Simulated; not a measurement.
# NaCaLaF6 (P3): the gap under strain at three levels, part 3 of 4

Aim: how the gap of NaCaLaF6 (P3) follows strain, by a semilocal functional, a hybrid and G0W0.

A semilocal functional, HSE06 and G0W0, plane waves, PAW. Known limits of the many-body steps: not at the basis limit; f levels unsure; no spin-orbit coupling; coarse k mesh.

So far. Step 9 (Hydrostatic -1.5 %: HSE06): The gap stands +3.07 eV against PBE, and the conduction bottom moves to Γ. Step 11 (Hydrostatic -1.5 %: PBE): The gap is 6.597 eV, as in the run before at this level.

### Step 12. Hydrostatic -1.5 %: G0W0

This step: G0W0 on PBE, plane waves, PAW; PAW set soft_1.

Contents of input.yaml:

```yaml
crystal:
  lattice:
    - [6.0757999981, 0.0, 0.0]
    - [-3.0378999991, 5.2617971466, 0.0]
    - [0.0, 0.0, 3.73094951]
  atoms:
    - { symbol: Na, position: [0.0, 0.0, 0.0181966488] }
    - { symbol: Ca, position: [0.3333333333, 0.6666666667, 0.2569054583] }
    - { symbol: La, position: [0.6666666667, 0.3333333333, 0.7404174825] }
    - { symbol: F, position: [0.6157194104, 0.9145596419, 0.7511908581] }
    - { symbol: F, position: [0.2988402315, 0.3842805896, 0.7511908581] }
    - { symbol: F, position: [0.0854403581, 0.7011597685, 0.7511908581] }
    - { symbol: F, position: [0.3877025898, 0.0792755795, 0.243635612] }
    - { symbol: F, position: [0.6915729898, 0.6122974102, 0.243635612] }
    - { symbol: F, position: [0.9207244205, 0.3084270102, 0.243635612] }
kpoints:
  mp_grid: { grid: [3, 3, 4] }
hamiltonian:
  xc: pbe
  pseudopotentials: { kind: paw, paw: { folder: soft_1 } }
scf:
  occupations: { method: fixed }
gw:
  n_empty_bands: 469
  ecut_chi: 140
  qp_bands: [v3, c3]
  qp_kpoints: band_edges
  screening: { model: contour_deformation }
```

The run is started by

```bash
$ dft run input.yaml --threads 2 --pin off --max-ram 92160MiB --backend cuda --events-out ev --progress --plain --runs-dir out --devices 1 --max-vram 13GiB
```

Numbers of over 12 decimals in the logs are rounded to 6 here.

What it wrote:

```text
GPUs: using 1 of 1 available (devices: 1).
[...]
GPU FFT provider: cuFFT
GPU libraries: cuBLAS 13.8.2, cuFFT 12.4.0, cuSOLVER 12.3.4
Crystal: 9 atoms, lattice volume = 119.277 Å³
Basis set: ecut = 420 eV, 2311 PW (Γ)
Bands: 45, of which v1, the nominal top of the filled ones, is band 36 counted from 1 (35 counted from 0)
Symmetry: 3 space group operations
[...]
k-points: 11 of 36 (time reversal used)
[...]
10    35      3.8497   -31.5381     5.6853   -23.9148  0.7814     1.8674     1.9117  root
    10    36      3.9581   -31.6144     5.6648   -24.0128  0.7825     1.9776     2.0212  root
    10    37     10.6801   -19.7490    -8.6334   -33.2701  0.7837    16.1880    15.5677  root ?
    10    38     10.8209   -20.5991    -9.0613   -34.6807  0.7776    16.5719    15.8412  root ?
    10    39     10.8377   -20.4205    -8.8641   -34.2531  0.7801    16.4913    15.8062  root ?
[key lines of the parts left out:]
SCF converged after 10 iterations
Free energy (F): -14420.890665 eV
Fermi energy:    3.999014 eV
```

It took 33 s on 1 × NVIDIA H100 80GB HBM3 (shared by 6 runs) with 2 threads of AMD EPYC 7R13 (Zen 3), shared host; peak memory 1.6 GiB.

Numbers from this step:

```yaml
bands_summed: 505
rpa_eps_infinity_on_this_mesh_eigenvalues: 2.349, 2.349, 2.435
plane_waves_in_the_screening_matrix: 445
g0w0_gap_on_the_mesh: 13.34 eV
k_of_the_valence_top: 0, 0, 0
k_of_the_conduction_bottom: 0, 0, 0
starting_gap_on_the_mesh: 6.600 eV
least_direct_g0w0_gap_on_the_computed_points: 13.34 eV
```

Against the run with 3×3×4 mesh, 469 empty bands, screening to 140 eV, PAW set soft_1 files, the gap moves by +0.000 eV.

### Step 13. Hydrostatic -1.5 %: HSE06

This step: DFT, HSE06, plane waves, PAW; PAW set soft_1.

Changes to input.yaml since step 12:

```diff
@@ -17,4 +17,14 @@
   mp_grid: { grid: [3, 3, 4] }
+  band_path:
+    path:
+      - [0.0, 0.0, 0.0]
+      - [0.5, 0.0, 0.0]
+      - [0.33333333, 0.33333333, 0.0]
+      - [0.0, 0.0, 0.5]
+      - [0.5, 0.0, 0.5]
+      - [0.33333333, 0.33333333, 0.5]
+      - [0.5, 0.0, 0.4]
+    npoints: 1
 hamiltonian:
-  xc: pbe
+  xc: hse06
   pseudopotentials: { kind: paw, paw: { folder: soft_1 } }
@@ -22,7 +32,4 @@
   occupations: { method: fixed }
-gw:
-  n_empty_bands: 469
-  ecut_chi: 140
-  qp_bands: [v3, c3]
-  qp_kpoints: band_edges
-  screening: { model: contour_deformation }
+  n_extra_bands: 7
+output:
+  eigenvalues: true
```

What it wrote:

```text
[...]
GPUs: using 1 of 1 available (devices: 1).
[...]
GPU FFT provider: cuFFT
GPU libraries: cuBLAS 13.8.2, cuFFT 12.4.0, cuSOLVER 12.3.4
Crystal: 9 atoms, lattice volume = 119.277 Å³
Basis set: ecut = 420 eV, 2311 PW (Γ)
Bands: 43, of which v1, the nominal top of the filled ones, is band 36 counted from 1 (35 counted from 0)
Symmetry: 3 space group operations
[...]
k-points: 11 of 36 (time reversal used)
[...]
Fermi energy:    2.403139 eV
[...]
--- Band table (eV; the first three rows and the last of 11) ---
  k-point 0: bands = [... 32 lower, 1.9541, 2.3985, 2.3985, 2.4031, 12.0836, 12.4058, 12.8239, 12.8239, ... 3 higher]
  k-point 1: bands = [... 32 lower, 1.9364, 2.0184, 2.2066, 2.2198, 12.3992, 12.7858, 12.7914, 12.8953, ... 3 higher]
  k-point 2: bands = [... 32 lower, 2.0604, 2.0604, 2.2119, 2.2119, 12.6050, 12.8161, 12.8161, 12.8695, ... 3 higher]
  k-point 10: bands = [... 32 lower, 2.0751, 2.2473, 2.2611, 2.3626, 12.5271, 12.8115, 12.8212, 12.8939, ... 3 higher]
[key lines of the parts left out:]
Free energy (F): -14425.667991 eV
```

It took 23 s on 1 × NVIDIA H100 80GB HBM3 (shared by 6 runs) with 2 threads; peak memory 1.3 GiB; 33 s of CPU time.

This step gave:

```
gap                  : 9.662 eV
valence top at       : k = (0.500, 0.000, 0.400)
conduction bottom at : Γ
least direct gap     : 9.680 eV
```

The gap stands +3.07 eV against PBE, and the conduction bottom moves to Γ.

### Step 14. Uniaxial along z +0.5 %: relaxing the ions

This step: DFT, PBE, plane waves, PAW; PAW set soft_1.

The cell differs from the one that the last finished run ended in (a 6.076 → 6.168 Å, b 6.076 → 6.168 Å, c 3.731 → 3.807 Å).

Contents of input.yaml:

```yaml
crystal:
  lattice:
    - [6.1683248711, 0.0, 0.0]
    - [-3.0841624356, 5.3419260372, 0.0]
    - [0.0, 0.0, 3.80670483]
  atoms:
    - { symbol: Na, position: [0.0, 0.0, 0.0187819078] }
    - { symbol: Ca, position: [0.3333333333, 0.6666666667, 0.2579253753] }
    - { symbol: La, position: [0.6666666667, 0.3333333333, 0.7396180045] }
    - { symbol: F, position: [0.6139529263, 0.9175940588, 0.7522620947] }
    - { symbol: F, position: [0.3036411324, 0.3860470737, 0.7522620947] }
    - { symbol: F, position: [0.0824059412, 0.6963588676, 0.7522620947] }
    - { symbol: F, position: [0.3913982016, 0.0799281649, 0.2422958094] }
    - { symbol: F, position: [0.6885299633, 0.6086017984, 0.2422958094] }
    - { symbol: F, position: [0.9200718351, 0.3114700367, 0.2422958094] }
kpoints:
  mp_grid: { grid: [6, 6, 6] }
hamiltonian:
  xc: pbe
  pseudopotentials: { kind: paw, paw: { folder: soft_1 } }
scf:
  occupations: { method: fermi_dirac, width: 0.02 }
relax:
  f_tol: 0.01
```

What it wrote:

```text
GPUs: using 1 of 1 available (devices: 1).
[...]
GPU FFT provider: cuFFT
GPU libraries: cuBLAS 13.8.2, cuFFT 12.4.0, cuSOLVER 12.3.4
Crystal: 9 atoms, lattice volume = 125.434 Å³
Basis set: ecut = 420 eV, 2431 PW (Γ), exchange–correlation on 90×90×54 points (8 copies of the dense FFT grid, shifted against one another)
Bands: 45, of which v1, the nominal top of the filled ones, is band 36 counted from 1 (35 counted from 0)
[...]
- { symbol: Ca, position: [0.333333, 0.666667, 0.258157] }
    - { symbol: La, position: [0.666667, 0.333333, 0.739263] }
    - { symbol: F, position: [0.614046, 0.918023, 0.752380] }
    - { symbol: F, position: [0.303977, 0.385954, 0.752380] }
    - { symbol: F, position: [0.081977, 0.696023, 0.752380] }
    - { symbol: F, position: [0.391800, 0.079835, 0.242086] }
    - { symbol: F, position: [0.688035, 0.608200, 0.242086] }
    - { symbol: F, position: [0.920165, 0.311965, 0.242086] }
[key lines of the parts left out:]
SCF converged after 4 iterations
Free energy (F): -14420.936701 eV
Fermi energy:    6.687059 eV
```

Run time: 11 s. Hardware: 1 × NVIDIA H100 80GB HBM3 (shared by 6 runs) with 2 threads; peak memory 0.99 GiB.

Hardly anything moved in the relaxation; the energy changed by under 0.2 meV an atom.

### Step 15. Uniaxial along z +0.5 %: PBE

Contents of input.yaml:

```yaml
crystal:
  lattice:
    - [6.1683248711, 0.0, 0.0]
    - [-3.0841624356, 5.3419260372, 0.0]
    - [0.0, 0.0, 3.80670483]
  atoms:
    - { symbol: Na, position: [0.0, 0.0, 0.0191834073] }
    - { symbol: Ca, position: [0.3333333333, 0.6666666667, 0.2581566758] }
    - { symbol: La, position: [0.6666666667, 0.3333333333, 0.7392630446] }
    - { symbol: F, position: [0.6140459084, 0.9180227069, 0.7523797188] }
    - { symbol: F, position: [0.3039767985, 0.3859540916, 0.7523797188] }
    - { symbol: F, position: [0.0819772931, 0.6960232015, 0.7523797188] }
    - { symbol: F, position: [0.3918001244, 0.0798348616, 0.242085572] }
    - { symbol: F, position: [0.6880347372, 0.6081998756, 0.242085572] }
    - { symbol: F, position: [0.9201651384, 0.3119652628, 0.242085572] }
kpoints:
  mp_grid: { grid: [6, 6, 6] }
  band_path:
    path:
      - [0.0, 0.0, 0.0]
      - [0.5, 0.0, 0.0]
      - [0.33333333, 0.33333333, 0.0]
      - [0.0, 0.0, 0.5]
      - [0.5, 0.0, 0.5]
      - [0.33333333, 0.33333333, 0.5]
      - [0.5, 0.0, 0.4]
    npoints: 1
hamiltonian:
  xc: pbe
  pseudopotentials: { kind: paw, paw: { folder: soft_1 } }
scf:
  occupations: { method: fermi_dirac, width: 0.02 }
  n_extra_bands: 7
output:
  eigenvalues: true
  forces: true
  stress: true
  write_density: true
  write_potential: true
  elf: true
  volumetric_format: npy
```

What it wrote:

```text
[...]
GPUs: using 1 of 1 available (devices: 1).
[...]
GPU FFT provider: cuFFT
GPU libraries: cuBLAS 13.8.2, cuFFT 12.4.0, cuSOLVER 12.3.4
Crystal: 9 atoms, lattice volume = 125.434 Å³
Basis set: ecut = 420 eV, 2431 PW (Γ), exchange–correlation on 90×90×54 points (8 copies of the dense FFT grid, shifted against one another)
[...]
k-point 0: bands = [... 32 lower, 3.1182, 3.4334, 3.4334, 3.4706, 10.0518, 10.1113, 10.1403, 10.1403, ... 3 higher]
  k-point 1: bands = [... 32 lower, 3.0958, 3.2303, 3.3458, 3.3582, 10.0247, 10.1035, 10.1339, 10.1356, ... 3 higher]
  k-point 2: bands = [... 32 lower, 3.1152, 3.1497, 3.2470, 3.3036, 9.9432, 10.0885, 10.1244, 10.1256, ... 3 higher]
  k-point 43: bands = [... 32 lower, 3.0877, 3.3413, 3.3641, 3.3898, 10.0166, 10.1084, 10.1309, 10.1321, ... 3 higher]
[key lines of the parts left out:]
SCF converged after 12 iterations
Free energy (F): -14420.936701 eV
Fermi energy:    6.687005 eV
P = ⅓ Tr σ = -0.5959 GPa (-5.959 kbar)
```

Elapsed: 6.8 s, on 1 × NVIDIA H100 80GB HBM3 (shared by 6 runs) with 2 threads; peak memory 1 GiB.

This step gave:

```
pressure             : -0.5959 GPa
gap                  : 6.439 eV
valence top at       : Γ
conduction bottom at : A
least direct gap     : 6.477 eV
```

The gap is indirect, with the least direct gap 0.04 eV higher.

### Step 16. Uniaxial along z +0.5 %: G0W0

This step: G0W0 on PBE, plane waves, PAW; PAW set soft_1.

input.yaml, the sections that differ from step 15:

```yaml
kpoints:
  mp_grid: { grid: [3, 3, 4] }
scf:
  occupations: { method: fixed }
gw:
  n_empty_bands: 469
  ecut_chi: 140
  qp_bands: [v3, c3]
  qp_kpoints: band_edges
  screening: { model: contour_deformation }
# crystal, hamiltonian: as in step 15
# output: removed
```

What it wrote:

```text
GPUs: using 1 of 1 available (devices: 1).
[...]
GPU FFT provider: cuFFT
GPU libraries: cuBLAS 13.8.2, cuFFT 12.4.0, cuSOLVER 12.3.4
Crystal: 9 atoms, lattice volume = 125.434 Å³
Basis set: ecut = 420 eV, 2431 PW (Γ)
Bands: 45, of which v1, the nominal top of the filled ones, is band 36 counted from 1 (35 counted from 0)
Symmetry: 3 space group operations
[...]
k-points: 11 of 36 (time reversal used)
[...]
10    35      3.3344   -31.4397     5.7154   -23.7872  0.7773     1.3501     1.3973  root
    10    36      3.4391   -31.5435     5.6953   -23.9165  0.7785     1.4613     1.5074  root
    10    37      9.9837   -19.8966    -8.7720   -33.5312  0.7781    15.5309    14.8464  root ?
    10    38     10.0979   -20.6238    -9.1371   -34.7240  0.7728    15.8444    15.0611  root ?
    10    39     10.1187   -20.4823    -8.9741   -34.3801  0.7748    15.7864    15.0424  root ?
[key lines of the parts left out:]
SCF converged after 11 iterations
Free energy (F): -14420.936516 eV
Fermi energy:    3.470636 eV
```

Wall time 36 s (1 × NVIDIA H100 80GB HBM3 (shared by 6 runs) with 2 threads); peak memory 1.6 GiB.

This step gave:

```yaml
bands_summed: 505
rpa_eps_infinity_on_this_mesh_eigenvalues: 2.312, 2.312, 2.393
plane_waves_in_the_screening_matrix: 445
g0w0_gap_on_the_mesh: 13.13 eV
k_of_the_valence_top: 0, 0, 0
k_of_the_conduction_bottom: 0, 0, 0
starting_gap_on_the_mesh: 6.439 eV
least_direct_g0w0_gap_on_the_computed_points: 13.13 eV
```

The gap on the mesh goes from 6.44 eV to 13.13 eV, a correction of +6.69 eV, though a band edge has moved to another state. The program marks an edge row as in doubt.

### Step 17. Uniaxial along z +0.5 %: HSE06

This step: DFT, HSE06, plane waves, PAW; PAW set soft_1.

Changes to input.yaml since step 16:

```diff
@@ -17,4 +17,14 @@
   mp_grid: { grid: [3, 3, 4] }
+  band_path:
+    path:
+      - [0.0, 0.0, 0.0]
+      - [0.5, 0.0, 0.0]
+      - [0.33333333, 0.33333333, 0.0]
+      - [0.0, 0.0, 0.5]
+      - [0.5, 0.0, 0.5]
+      - [0.33333333, 0.33333333, 0.5]
+      - [0.5, 0.0, 0.4]
+    npoints: 1
 hamiltonian:
-  xc: pbe
+  xc: hse06
   pseudopotentials: { kind: paw, paw: { folder: soft_1 } }
@@ -22,7 +32,8 @@
   occupations: { method: fixed }
-gw:
-  n_empty_bands: 469
-  ecut_chi: 140
-  qp_bands: [v3, c3]
-  qp_kpoints: band_edges
-  screening: { model: contour_deformation }
+  n_extra_bands: 7
+output:
+  eigenvalues: true
+  write_density: true
+  write_potential: true
+  elf: true
+  volumetric_format: npy
```

What it wrote:

```text
[...]
GPUs: using 1 of 1 available (devices: 1).
[...]
GPU FFT provider: cuFFT
GPU libraries: cuBLAS 13.8.2, cuFFT 12.4.0, cuSOLVER 12.3.4
Crystal: 9 atoms, lattice volume = 125.434 Å³
Basis set: ecut = 420 eV, 2431 PW (Γ)
Bands: 43, of which v1, the nominal top of the filled ones, is band 36 counted from 1 (35 counted from 0)
Symmetry: 3 space group operations
[...]
k-points: 11 of 36 (time reversal used)
[...]
Fermi energy:    1.883488 eV
[...]
--- Band table (eV; the first three rows and the last of 11) ---
  k-point 0: bands = [... 32 lower, 1.5051, 1.8604, 1.8604, 1.8835, 11.2300, 11.7709, 12.1271, 12.1271, ... 3 higher]
  k-point 1: bands = [... 32 lower, 1.4611, 1.5233, 1.6846, 1.7126, 11.7213, 12.0825, 12.0883, 12.1438, ... 3 higher]
  k-point 2: bands = [... 32 lower, 1.5836, 1.5836, 1.7254, 1.7254, 11.9234, 12.0977, 12.0977, 12.1330, ... 3 higher]
  k-point 10: bands = [... 32 lower, 1.5892, 1.7386, 1.7391, 1.8501, 11.8596, 12.1017, 12.1088, 12.1708, ... 3 higher]
[key lines of the parts left out:]
Free energy (F): -14425.645555 eV
```

Elapsed: 26 s, on 1 × NVIDIA H100 80GB HBM3 (shared by 6 runs) with 2 threads; peak memory 1.3 GiB.

This step gave:

```
gap                  : 9.347 eV
valence top at       : Γ
conduction bottom at : Γ
least direct gap     : 9.347 eV
```

The gap stands +2.91 eV against PBE, and the conduction bottom moves to Γ.

### Step 18. Biaxial in xy +1.5 %: relaxing the ions

This step: DFT, PBE, plane waves, PAW; PAW set soft_1.

The cell differs from the one that the last finished run ended in (a 6.168 → 6.261 Å, b 6.168 → 6.261 Å, c 3.807 → 3.788 Å).

Contents of input.yaml:

```yaml
crystal:
  lattice:
    - [6.2608497442, 0.0, 0.0]
    - [-3.1304248721, 5.4220549277, 0.0]
    - [0.0, 0.0, 3.787766]
  atoms:
    - { symbol: Na, position: [0.0, 0.0, 0.0187819078] }
    - { symbol: Ca, position: [0.3333333333, 0.6666666667, 0.2579253753] }
    - { symbol: La, position: [0.6666666667, 0.3333333333, 0.7396180045] }
    - { symbol: F, position: [0.6139529263, 0.9175940588, 0.7522620947] }
    - { symbol: F, position: [0.3036411324, 0.3860470737, 0.7522620947] }
    - { symbol: F, position: [0.0824059412, 0.6963588676, 0.7522620947] }
    - { symbol: F, position: [0.3913982016, 0.0799281649, 0.2422958094] }
    - { symbol: F, position: [0.6885299633, 0.6086017984, 0.2422958094] }
    - { symbol: F, position: [0.9200718351, 0.3114700367, 0.2422958094] }
kpoints:
  mp_grid: { grid: [6, 6, 6] }
hamiltonian:
  xc: pbe
  pseudopotentials: { kind: paw, paw: { folder: soft_1 } }
scf:
  occupations: { method: fermi_dirac, width: 0.02 }
relax:
  f_tol: 0.01
```

What it wrote:

```text
GPUs: using 1 of 1 available (devices: 1).
[...]
GPU FFT provider: cuFFT
GPU libraries: cuBLAS 13.8.2, cuFFT 12.4.0, cuSOLVER 12.3.4
Crystal: 9 atoms, lattice volume = 128.582 Å³
Basis set: ecut = 420 eV, 2545 PW (Γ), exchange–correlation on 90×90×54 points (8 copies of the dense FFT grid, shifted against one another)
Bands: 45, of which v1, the nominal top of the filled ones, is band 36 counted from 1 (35 counted from 0)
[...]
atoms:
[...]
- { symbol: Ca, position: [0.333333, 0.666667, 0.258268] }
    - { symbol: La, position: [0.666667, 0.333333, 0.739521] }
    - { symbol: F, position: [0.611716, 0.919497, 0.753037] }
    - { symbol: F, position: [0.307780, 0.388284, 0.753037] }
    - { symbol: F, position: [0.080503, 0.692220, 0.753037] }
    - { symbol: F, position: [0.393595, 0.080949, 0.241798] }
    - { symbol: F, position: [0.687354, 0.606405, 0.241798] }
    - { symbol: F, position: [0.919051, 0.312646, 0.241798] }
[key lines of the parts left out:]
SCF converged after 4 iterations
Free energy (F): -14420.904126 eV
Fermi energy:    6.398150 eV
```

Elapsed: 7.3 s, on 1 × NVIDIA H100 80GB HBM3 (shared by 6 runs) with 2 threads; peak memory 1 GiB.

Step by step:

| step | energy less that of the first step (eV) | largest force component (eV/Å) |
| --- | --- | --- |
| 1 | 0.0000 | 0.1319 |
| 2 | -0.0007 | 0.1259 |
| 3 | -0.0067 | 0.0102 |
| 4 | -0.0068 | 0.0038 |

Forces are held to the 3 operations that the run works with; a distortion that breaks them can't arise in this run.

The atoms that moved most (Å):

| atom | dx | dy | dz | length |
| --- | --- | --- | --- | --- |
| F4 | -0.020 | 0.010 | 0.003 | 0.023 |
| F5 | 0.019 | 0.012 | 0.003 | 0.023 |
| F6 | 0.001 | -0.022 | 0.003 | 0.023 |
| F8 | 0.000 | -0.012 | -0.002 | 0.012 |
| F7 | 0.011 | 0.006 | -0.002 | 0.012 |
| F9 | -0.010 | 0.006 | -0.002 | 0.012 |

The relaxed structure:

```cif
data_structure
_symmetry_space_group_name_H-M 'P 1'
_symmetry_Int_Tables_number 1
_cell_length_a 6.2608
_cell_length_b 6.2608
_cell_length_c 3.7878
_cell_angle_alpha 90.000
_cell_angle_beta 90.000
_cell_angle_gamma 120.000
_cell_volume 128.58
loop_
_atom_site_label
_atom_site_type_symbol
_atom_site_fract_x
_atom_site_fract_y
_atom_site_fract_z
_atom_site_occupancy
Na1 Na 0.00000 0.00000 0.01770 1
Ca2 Ca 0.33333 0.66667 0.25827 1
La3 La 0.66667 0.33333 0.73952 1
F4 F 0.61172 0.91950 0.75304 1
F5 F 0.30778 0.38828 0.75304 1
F6 F 0.08050 0.69222 0.75304 1
F7 F 0.39359 0.08095 0.24180 1
F8 F 0.68735 0.60641 0.24180 1
F9 F 0.91905 0.31265 0.24180 1
```

(Continued in part 4 of 4.)

[Paths, hosts, dates, memory and timing lines, banners, echoed tables and standing remarks are left out of the program output.]

[Logs are printed without paths, hosts, clocks, repeated set-up lines and the standing remarks that a program may print on its own settings, such as how far it seeks lower states.]

[Runs of the session that timed out or met a known fault of the program may be left out.]

[Cells called generated may have been cut or substituted from an entry of the Crystallography Open Database or the Materials Project.]

[Hosts, paths, dates, database ids (printed as entryN), source tags and the programs' standing remarks are cut or masked in the printed files.]
